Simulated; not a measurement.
## HfO2 (Fm-3m): pressure against volume, fitted and tested on a withheld row

System: HfO2 (Fm-3m), 2 O and 1 Hf in the cell. From the study “HfO2 (Fm-3m): zone-centre modes under pressure”.

Method: DFT LDA, scalar-relativistic, plane waves, PAW; PAW set soft_1. Settings shared by all rows: cutoff 420 eV. Spin-orbit coupling is left out, which can matter for the heavy elements here. The PAW files were made for PBE; the program adapts parts of them to the functional of the run, but their partial waves stay those of PBE, an approximation that was not tested in this session. Only the zone centre was solved, so an instability at another wavevector cannot show here.

Each row is one cell with its response, relaxed at fixed volume as far as symmetry leaves anything free; energies are extrapolated to zero smearing, and E0 is that at rest; shape and atoms are relaxed in each cell where symmetry leaves them free.

Results; the value marked ? is withheld:

| volume (Å³/atom) | pressure (GPa) |
| --- | --- |
| 9.3847 | 37.10 |
| 9.5933 | ? |
| 9.8018 | 19.90 |
| 10.01 | 12.56 |
| 10.219 | 5.96 |
| 10.323 | 2.90 |
| 10.427 | 0.00 |
| 10.636 | -5.36 |
| 10.845 | -10.19 |
| 11.053 | -14.55 |

Q: Choose a law, fit it, and give the withheld pressure (volume = 9.5933 Å³/atom).

**Law.** The bulk modulus is B = −dP/d ln V, and it changes with volume, so the pressure is fitted as a parabola in u = ln(V/10.323). In symbols, P = c0 + c1 u + c2 u², with pressure in GPa.

**Fit.** Least squares on 9 rows gives c0 = 2.8728, c1 = -297.404 and c2 = 641.014.

| volume (Å³/atom) | u | computed | fit | computed − fit |
| --- | --- | --- | --- | --- |
| 9.3847 | -0.095294 | 37.10 | 37.035 | 0.065 |
| 9.8018 | -0.051808 | 19.90 | 20.001 | -0.101 |
| 10.01 | -0.03079 | 12.56 | 12.638 | -0.078 |
| 10.219 | -0.010126 | 5.96 | 5.950 | 0.010 |
| 10.323 | 0 | 2.90 | 2.873 | 0.027 |
| 10.427 | 0.010024 | 0.00 | -0.044 | 0.044 |
| 10.636 | 0.02987 | -5.36 | -5.439 | 0.079 |
| 10.845 | 0.04933 | -10.19 | -10.238 | 0.048 |
| 11.053 | 0.068327 | -14.55 | -14.455 | -0.095 |

At V = 10.323, where u = 0, the slope gives B = −dP/d ln V = 297 GPa. The fit crosses zero pressure at u = 0.00987, V = 10.43 Å³/atom.

**Prediction.** At volume = 9.5933 Å³/atom, u = -0.073309, so the law predicts 28.120 GPa. The computed value is 28.05 GPa, 0.070 below the prediction (0.3 % of it). The row lies between fitted rows, so this is an interpolation. The miss is about equal to the rms residual of the fit, 0.067.

Measured cost of this study's runs, whether or not they are used above (LDA, HfO2, 3 atoms, cutoff 420 eV), all on 4 threads of Arm Neoverse V1, shared host:

| run | k-mesh | runs | wall time |
| --- | --- | --- | --- |
| cell relaxation | 6×6×6 | 1 | 2 s |
| cell relaxation | 8×8×8 | 2 | 1.6 to 2.1 s each |
| DFPT phonons and Raman tensors | 8×8×8 | 1 | 3.1 min |
| SCF | 8×8×8 | 9 | 0.64 to 0.69 s each |
| DFPT phonons | 8×8×8 | 9 | 11 to 22 s each |

[Hosts, paths, dates, database ids (printed as entryN), source tags and the programs' standing remarks are cut or masked in the printed files.]
